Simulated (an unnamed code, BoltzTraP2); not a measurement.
# How the level of theory moves the band edges of Ga2O3

Which level of theory is worth its cost for the band edges of Ga2O3?

Main program and level: unnamed code; DFT PBEsol, scalar-relativistic, plane waves, PAW, in the first sound run; inputs show where later runs differ.

Experimental background.

“Photoelectric Studies as the Key to Understanding the Nonradiative Processes in Chromium Activated NIR Materials” (2024, pmc:11328124) reports for Ga2O3, beta, monoclinic, by diffuse reflectance, Tauc plot (solid-state synthesised powder, 1400 C in air, 300 K): band gap (optical gap, direct-transition analysis, x = 0.0) 4.6 eV [Direct-transition Tauc analysis of powder; fundamental gap is indirect, about 0.04 eV …].

“Cd acceptors in Ga2O3, an atomistic view” (2019, arxiv:1908.09569) quotes from earlier work for Ga2O3, beta, monoclinic (bulk crystal): effective mass (electron, conduction band minimum at Gamma) 0.28 m_e [literature value quoted in passing in the theory part; direction and method not stated].

Most raw output is cut from this account.

## 1. The starting structure

The structure is monoclinic, space group C2/m (No. 12). The conventional cell has a = 12.214 Å, b = 3.037 Å, c = 5.798 Å, α = 90.00°, β = 103.83°, γ = 90.00°. Nearest to Ga lie 4 O at 1.83 to 1.86 Å. Ga has 6 O at 1.94 to 2.07 Å nearest. O has 3 Ga at 1.83 to 1.94 Å nearest. Nearest to O lie 4 Ga at 1.86 to 2.07 Å. Nearest to O lie 3 Ga at 1.83 to 1.94 Å. Farther neighbours and most contacts between anions are not listed.

## 2. Run at the given cell

The cell keeps its given size, so that the results do not carry the functional's error in volume. The ions relax in it.

File input.yaml:

```yaml
crystal:
  lattice:
    - [6.107, -1.51855, 0.0]
    - [6.107, 1.51855, 0.0]
    - [-1.385989, 0.0, 5.630009]
  atoms:
    - { symbol: Ga, position: [0.0905, 0.0905, 0.7946] }
    - { symbol: Ga, position: [0.9095, 0.9095, 0.2054] }
    - { symbol: Ga, position: [0.65866, 0.65866, 0.31402] }
    - { symbol: Ga, position: [0.34134, 0.34134, 0.68598] }
    - { symbol: O, position: [0.1645, 0.1645, 0.1098] }
    - { symbol: O, position: [0.8355, 0.8355, 0.8902] }
    - { symbol: O, position: [0.1733, 0.1733, 0.5632] }
    - { symbol: O, position: [0.8267, 0.8267, 0.4368] }
    - { symbol: O, position: [0.4959, 0.4959, 0.2566] }
    - { symbol: O, position: [0.5041, 0.5041, 0.7434] }
kpoints:
  mp_grid: { grid: [10, 10, 6] }
hamiltonian:
  xc: pbesol
scf:
  occupations: { method: gaussian, width: 0.02 }
output:
  forces: true
  stress: true
  eigenvalues: true
  populations: true
  write_density: true
  write_potential: true
  elf: true
  volumetric_format: npy
relax:
  adjacent_minimum: "off"
  f_tol: 0.001
  max_steps: 60
```

The run is started by

```bash
dft run input.yaml --threads 4 --pin off --max-ram 16384MiB --backend cpu --events-out ev --progress --plain --runs-dir out
```

Wall time 1.7 min (4 threads of Arm Neoverse V1, shared host); peak memory 0.95 GiB; 6.8 min of CPU time.

Relaxation path:

```csv
step,energy less that of the first step (eV),largest force component (eV/Å)
1,0.0000,0.1174
2,-0.0026,0.0731
3,-0.0038,0.0226
4,-0.0039,0.0098
5,-0.0040,0.0113
6,-0.0040,0.0009
7,-0.0040,0.0009
```

The run keeps the 4 symmetry operations that it works with, so distortions that break them were not tested.

The atoms that moved most (Å):

```csv
atom,dx,dy,dz,length
O5,0.027,0.000,-0.001,0.027
O6,-0.027,0.000,0.001,0.027
O10,-0.006,0.000,0.008,0.010
O9,0.006,0.000,-0.008,0.010
O7,-0.004,0.000,-0.009,0.009
O8,0.004,0.000,0.009,0.009
Ga1,0.006,0.000,0.006,0.008
Ga2,-0.006,0.000,-0.006,0.008
```

This step gave:

```
free energy                         : -18341.8202 eV
pressure                            : 1.915 GPa
energy per atom                     : -1834.1820 eV
volume per atom                     : 10.44 Å³/atom
VBM k                               : 0.4, -0.5, -0.5
CBM k                               : 0, 0, 0
gap on the ground-state mesh        : 2.306 eV
direct gap on the ground-state mesh : 2.331 eV
```

The relaxation ends 0.4 meV an atom lower, with a largest force component of 9.3e-4 eV/Å.

## 3. Curvature at the band edges

Central differences along 13 directions give the curvature at each extremum. Two step lengths are used, which the caption names.

File input.yaml:

```yaml
crystal:
  lattice:
    - [6.107, -1.51855, 0.0]
    - [6.107, 1.51855, 0.0]
    - [-1.385989, 0.0, 5.630009]
  atoms:
    - { symbol: Ga, position: [0.0910826323, 0.0910826323, 0.795580309] }
    - { symbol: Ga, position: [0.9089173677, 0.9089173677, 0.204419691] }
    - { symbol: Ga, position: [0.6588755172, 0.6588755172, 0.3142034553] }
    - { symbol: Ga, position: [0.3411244828, 0.3411244828, 0.6857965447] }
    - { symbol: O, position: [0.1666836196, 0.1666836196, 0.1096435699] }
    - { symbol: O, position: [0.8333163804, 0.8333163804, 0.8903564301] }
    - { symbol: O, position: [0.1728286643, 0.1728286643, 0.5616547945] }
    - { symbol: O, position: [0.8271713357, 0.8271713357, 0.4383452055] }
    - { symbol: O, position: [0.4962133323, 0.4962133323, 0.2550998777] }
    - { symbol: O, position: [0.5037866677, 0.5037866677, 0.7449001223] }
kpoints:
  mp_grid: { grid: [10, 10, 6] }
hamiltonian:
  xc: pbesol
scf:
  occupations: { method: gaussian, width: 0.01 }
  n_extra_bands: 16
output:
  eigenvalues: true
  eigenstates:
    kpoints:
      - [0.0, 0.0, 0.0]
      - [0.007775674, 0.007775674, -0.001764696]
      - [-0.001933478, 0.001933478, 0.0]
      - [0.0, 0.0, 0.00716835]
      - [0.004131056, 0.006865407, -0.001247829]
      - [0.006865407, 0.004131056, -0.001247829]
      - [0.005498232, 0.005498232, 0.00382096]
      - [0.005498232, 0.005498232, -0.006316617]
      [... 151 more points cut here ...]
checkpoint:
  read: start.run
  write: ck
  compress: false
  write_wavefunctions: false
  write_every: 100000
```

It took 23 s on 4 threads; peak memory 0.96 GiB.

This step gave:

| Property | Result |
| --- | --- |
| free energy | -18341.8203 eV |
| gap | 2.303 eV |
| least direct gap at the extrema | 2.331 eV |

Principal masses from central differences at 0.008 and 0.03 1/Å; none where several bands meet, where no mass tensor could be fitted or where the gap at the point is too small for a parabola. Band extrema:

```csv
band,point,k1,k2,k3,valleys in the zone,degeneracy,E - E_VBM (eV),direct gap there (eV),m1 (m_e),m2 (m_e),m3 (m_e),DOS mass of one valley (m_e),conductivity mass (m_e),non-parabolicity (1/eV)
conduction,Γ,0,0,0,1,1,2.303,2.331,0.224,0.233,0.245,0.234,0.233,-
valence,"(-0.55,-0.45,0.5)",0.4492,-0.4477,0.4989,2,1,0,5.418,2.96,3.12,4.24,3.4,3.36,-
valence,Γ,0,0,0,1,1,-0.0283,2.331,-,-,-,-,-,-
```

The refined gap is 2.303 eV, 4 meV under the value on the ground-state mesh, which misses an extremum.

## 4. Self-consistent run, PBE with spin–orbit coupling

This step: DFT PBE, spin-orbit coupling, plane waves, PAW (unnamed code).

input.yaml, the sections that differ from step 3:

```yaml
hamiltonian:
  xc: pbe
  pseudopotentials: { kind: paw_fr }
scf:
  occupations: { method: gaussian, width: 0.01 }
output:
  forces: true
  stress: true
  eigenvalues: true
  populations: true
magnetization:
  noncollinear: true
  spin_orbit: true
# crystal, kpoints: as in step 3
# checkpoint: removed
```

Elapsed: 2.6 min, on 4 threads; peak memory 2.9 GiB; 10 min of CPU time.

This step gave:

```
free energy                         : -18540.3090 eV
pressure                            : 8.956 GPa
energy per atom                     : -1854.0309 eV
gap on the ground-state mesh        : 2.405 eV
direct gap on the ground-state mesh : 2.432 eV
```

At this level the gap is 2.41 eV on the k-mesh of the self-consistent run, which can miss the band edges.

## 5. Effective masses, PBE with spin–orbit coupling

Changes to input.yaml since step 4:

```diff
@@ -23,7 +23,16 @@
   occupations: { method: gaussian, width: 0.01 }
+  n_extra_bands: 32
 output:
-  forces: true
-  stress: true
   eigenvalues: true
-  populations: true
+  eigenstates:
+    kpoints:
+      - [0.0, 0.0, 0.0]
+      - [0.007775674, 0.007775674, -0.001764696]
+      - [-0.001933478, 0.001933478, 0.0]
+      - [0.0, 0.0, 0.00716835]
+      - [0.004131056, 0.006865407, -0.001247829]
+      - [0.006865407, 0.004131056, -0.001247829]
+      - [0.005498232, 0.005498232, 0.00382096]
+      - [0.005498232, 0.005498232, -0.006316617]
+      [... 151 more points cut here ...]
 magnetization:
@@ -31 +40,7 @@
   spin_orbit: true
+checkpoint:
+  read: start.run
+  write: ck
+  compress: false
+  write_wavefunctions: false
+  write_every: 100000
```

Run time: 5 min. Hardware: 4 threads; peak memory 3.1 GiB; 20 min of CPU time.

Numbers from this step:

```yaml
gap: 2.402 eV
valence_splittings: 0.5393, 0.6019 eV below the top, at the valence-band maximum
least_direct_gap_at_the_extrema: 2.432 eV
```

Principal masses from central differences at 0.008 and 0.03 1/Å; none where several bands meet, where no mass tensor could be fitted or where the gap at the point is too small for a parabola. Band extrema:

```csv
band,point,k1,k2,k3,valleys in the zone,degeneracy,E - E_VBM (eV),direct gap there (eV),m1 (m_e),m2 (m_e),m3 (m_e),DOS mass of one valley (m_e),conductivity mass (m_e),non-parabolicity (1/eV)
conduction,Γ,0,0,0,1,2,2.402,2.432,0.23,0.24,0.25,0.24,0.24,-
valence,"(-0.55,-0.45,0.5)",0.4491,-0.4478,0.4996,2,2,0,5.495,3,3.18,4.28,3.44,3.4,-
valence,Γ,0,0,0,1,2,-0.0299,2.432,-,-,-,-,-,-
```

The gap goes from 2.30 eV at the first level to 2.40 eV.

## 6. Self-consistent run, BLYP

This step: DFT BLYP, scalar-relativistic, plane waves, PAW (unnamed code).

input.yaml, the sections that differ from step 5:

```yaml
hamiltonian:
  xc: blyp
scf:
  occupations: { method: gaussian, width: 0.01 }
output:
  forces: true
  stress: true
  eigenvalues: true
  populations: true
# crystal, kpoints: as in step 5
# magnetization: removed
# checkpoint: removed
```

It took 20 s on 4 threads; peak memory 0.9 GiB.

Numbers from this step:

| Item | Value |
| --- | --- |
| free energy | -18590.6999 eV |
| pressure | 13.96 GPa |
| energy per atom | -1859.0700 eV |
| gap on the ground-state mesh | 2.501 eV |
| direct gap on the ground-state mesh | 2.533 eV |

For the gap on the ground-state mesh, step 4 gave 2.41 eV; this run, with BLYP and no spin-orbit, gives 2.50 eV.

## 7. Effective masses, BLYP

The geometry of step 3 again, with the functional changed.

Changes to input.yaml since step 6:

```diff
@@ -22,6 +22,21 @@
   occupations: { method: gaussian, width: 0.01 }
+  n_extra_bands: 16
 output:
-  forces: true
-  stress: true
   eigenvalues: true
-  populations: true
+  eigenstates:
+    kpoints:
+      - [0.0, 0.0, 0.0]
+      - [0.007775674, 0.007775674, -0.001764696]
+      - [-0.001933478, 0.001933478, 0.0]
+      - [0.0, 0.0, 0.00716835]
+      - [0.004131056, 0.006865407, -0.001247829]
+      - [0.006865407, 0.004131056, -0.001247829]
+      - [0.005498232, 0.005498232, 0.00382096]
+      - [0.005498232, 0.005498232, -0.006316617]
+      [... 151 more points cut here ...]
+checkpoint:
+  read: start.run
+  write: ck
+  compress: false
+  write_wavefunctions: false
+  write_every: 100000
```

Total energies of two functionals don't compare.

It took 20 s on 4 threads; peak memory 0.97 GiB; 80 s of CPU time.

Numbers from this step:

```yaml
gap: 2.498 eV
least_direct_gap_at_the_extrema: 2.533 eV
```

Principal masses from central differences at 0.008 and 0.03 1/Å; none where several bands meet, where no mass tensor could be fitted or where the gap at the point is too small for a parabola. Band extrema:

```csv
band,point,k1,k2,k3,valleys in the zone,degeneracy,E - E_VBM (eV),direct gap there (eV),m1 (m_e),m2 (m_e),m3 (m_e),DOS mass of one valley (m_e),conductivity mass (m_e),non-parabolicity (1/eV)
conduction,Γ,0,0,0,1,1,2.498,2.533,0.24,0.25,0.258,0.249,0.249,-
valence,"(-0.55,-0.45,0.5)",0.449,-0.4476,-0.4996,2,1,0,5.517,3.06,3.22,4.34,3.5,3.46,-
valence,Γ,0,0,0,1,1,-0.0348,2.533,-,-,-,-,-,-
```

The gap goes from 2.30 eV at the first level to 2.50 eV.

## 8. Self-consistent run, r2SCAN

The same cell under r2SCAN, with the cutoff that its files recommend.

This step: DFT r2SCAN, scalar-relativistic, plane waves, PAW (unnamed code).

input.yaml, the sections that differ from step 7:

```yaml
hamiltonian:
  xc: r2scan
scf:
  occupations: { method: gaussian, width: 0.01 }
output:
  forces: true
  stress: true
  eigenvalues: true
  populations: true
# crystal, kpoints: as in step 7
# checkpoint: removed
```

Elapsed: 45 s, on 4 threads; peak memory 1.2 GiB; 2.9 min of CPU time.

Numbers from this step:

```
free energy                         : -18577.8376 eV
pressure                            : 0.6584 GPa
energy per atom                     : -1857.7838 eV
gap on the ground-state mesh        : 3.061 eV
direct gap on the ground-state mesh : 3.092 eV
```

Against step 6 (now r2SCAN and cutoff 500 eV), the gap on the ground-state mesh goes from 2.50 to 3.06 eV, the pressure goes from 14.0 GPa to 0.658 GPa and the direct gap on the ground-state mesh goes from 2.53 eV to 3.09 eV.

## 9. Curvature at the band edges, r2SCAN

The geometry of step 7 again, with the functional and the cutoff changed.

Changes to input.yaml since step 8:

```diff
@@ -22,6 +22,21 @@
   occupations: { method: gaussian, width: 0.01 }
+  n_extra_bands: 16
 output:
-  forces: true
-  stress: true
   eigenvalues: true
-  populations: true
+  eigenstates:
+    kpoints:
+      - [0.0, 0.0, 0.0]
+      - [0.007775674, 0.007775674, -0.001764696]
+      - [-0.001933478, 0.001933478, 0.0]
+      - [0.0, 0.0, 0.00716835]
+      - [0.004131056, 0.006865407, -0.001247829]
+      - [0.006865407, 0.004131056, -0.001247829]
+      - [0.005498232, 0.005498232, 0.00382096]
+      - [0.005498232, 0.005498232, -0.006316617]
+      [... 151 more points cut here ...]
+checkpoint:
+  read: start.run
+  write: ck
+  compress: false
+  write_wavefunctions: false
+  write_every: 100000
```

The cutoff isn't typed and follows the default for these files.

It took 42 s on 4 threads; peak memory 1.3 GiB; 2.7 min of CPU time.

Numbers from this step:

* gap: 3.057 eV
* least direct gap at the extrema: 3.092 eV

Principal masses from central differences at 0.008 and 0.03 1/Å; none where several bands meet, where no mass tensor could be fitted or where the gap at the point is too small for a parabola. Band extrema:

```csv
band,point,k1,k2,k3,valleys in the zone,degeneracy,E - E_VBM (eV),direct gap there (eV),m1 (m_e),m2 (m_e),m3 (m_e),DOS mass of one valley (m_e),conductivity mass (m_e),non-parabolicity (1/eV)
conduction,Γ,0,0,0,1,1,3.057,3.092,0.252,0.26,0.265,0.259,0.259,-
valence,"(-0.55,-0.45,0.5)",0.4495,-0.4484,-0.4998,2,1,0,6.197,2.79,3.11,4.27,3.33,3.28,-
valence,Γ,0,0,0,1,1,-0.0346,3.092,-,-,-,-,-,-
```

The gap goes from 2.30 eV at the first level to 3.06 eV.

## 10. Self-consistent run, PBE

The same cell under PBE, so that only the level of theory changes.

This step: DFT PBE, scalar-relativistic, plane waves, PAW (unnamed code).

input.yaml, the sections that differ from step 9:

```yaml
hamiltonian:
  xc: pbe
scf:
  occupations: { method: gaussian, width: 0.01 }
output:
  forces: true
  stress: true
  eigenvalues: true
  populations: true
# crystal, kpoints: as in step 9
# checkpoint: removed
```

Wall time 18 s (4 threads); peak memory 0.9 GiB.

This step gave:

* free energy: -18539.9837 eV
* pressure: 8.969 GPa
* energy per atom: -1853.9984 eV
* gap on the ground-state mesh: 2.405 eV
* direct gap on the ground-state mesh: 2.432 eV

Against step 8 (now PBE and cutoff 420 eV), the gap on the ground-state mesh goes from 3.06 to 2.40 eV and the pressure goes from 0.658 GPa to 8.97 GPa.

## 11. Effective masses, PBE

Against step 9, at the same geometry, the functional and the cutoff change.

Changes to input.yaml since step 10:

```diff
@@ -22,6 +22,21 @@
   occupations: { method: gaussian, width: 0.01 }
+  n_extra_bands: 16
 output:
-  forces: true
-  stress: true
   eigenvalues: true
-  populations: true
+  eigenstates:
+    kpoints:
+      - [0.0, 0.0, 0.0]
+      - [0.007775674, 0.007775674, -0.001764696]
+      - [-0.001933478, 0.001933478, 0.0]
+      - [0.0, 0.0, 0.00716835]
+      - [0.004131056, 0.006865407, -0.001247829]
+      - [0.006865407, 0.004131056, -0.001247829]
+      - [0.005498232, 0.005498232, 0.00382096]
+      - [0.005498232, 0.005498232, -0.006316617]
+      [... 151 more points cut here ...]
+checkpoint:
+  read: start.run
+  write: ck
+  compress: false
+  write_wavefunctions: false
+  write_every: 100000
```

Run time: 20 s. Hardware: 4 threads; peak memory 0.96 GiB.

Numbers from this step:

```yaml
free_energy: -18539.9838 eV
gap: 2.401 eV
least_direct_gap_at_the_extrema: 2.432 eV
```

Principal masses from central differences at 0.008 and 0.03 1/Å; none where several bands meet, where no mass tensor could be fitted or where the gap at the point is too small for a parabola. Band extrema:

```csv
band,point,k1,k2,k3,valleys in the zone,degeneracy,E - E_VBM (eV),direct gap there (eV),m1 (m_e),m2 (m_e),m3 (m_e),DOS mass of one valley (m_e),conductivity mass (m_e),non-parabolicity (1/eV)
conduction,Γ,0,0,0,1,1,2.401,2.432,0.23,0.24,0.25,0.24,0.24,-
valence,"(-0.55,-0.45,0.5)",0.4491,-0.4478,0.4996,2,1,0,5.495,3,3.18,4.28,3.44,3.4,-
valence,Γ,0,0,0,1,1,-0.0302,2.432,-,-,-,-,-,-
```

The gap goes from 2.30 eV at the first level to 2.40 eV.

(Part 1 of 2 ends here.)

[Launcher and loader lines and one remark on files are left out of these logs.]

[Logs are printed without paths, hosts, clocks, repeated set-up lines and the standing remarks that a program may print on its own settings, such as how far it seeks lower states.]

[Hosts, paths, dates, database ids (printed as entryN), source tags and the programs' standing remarks are cut or masked in the printed files.]
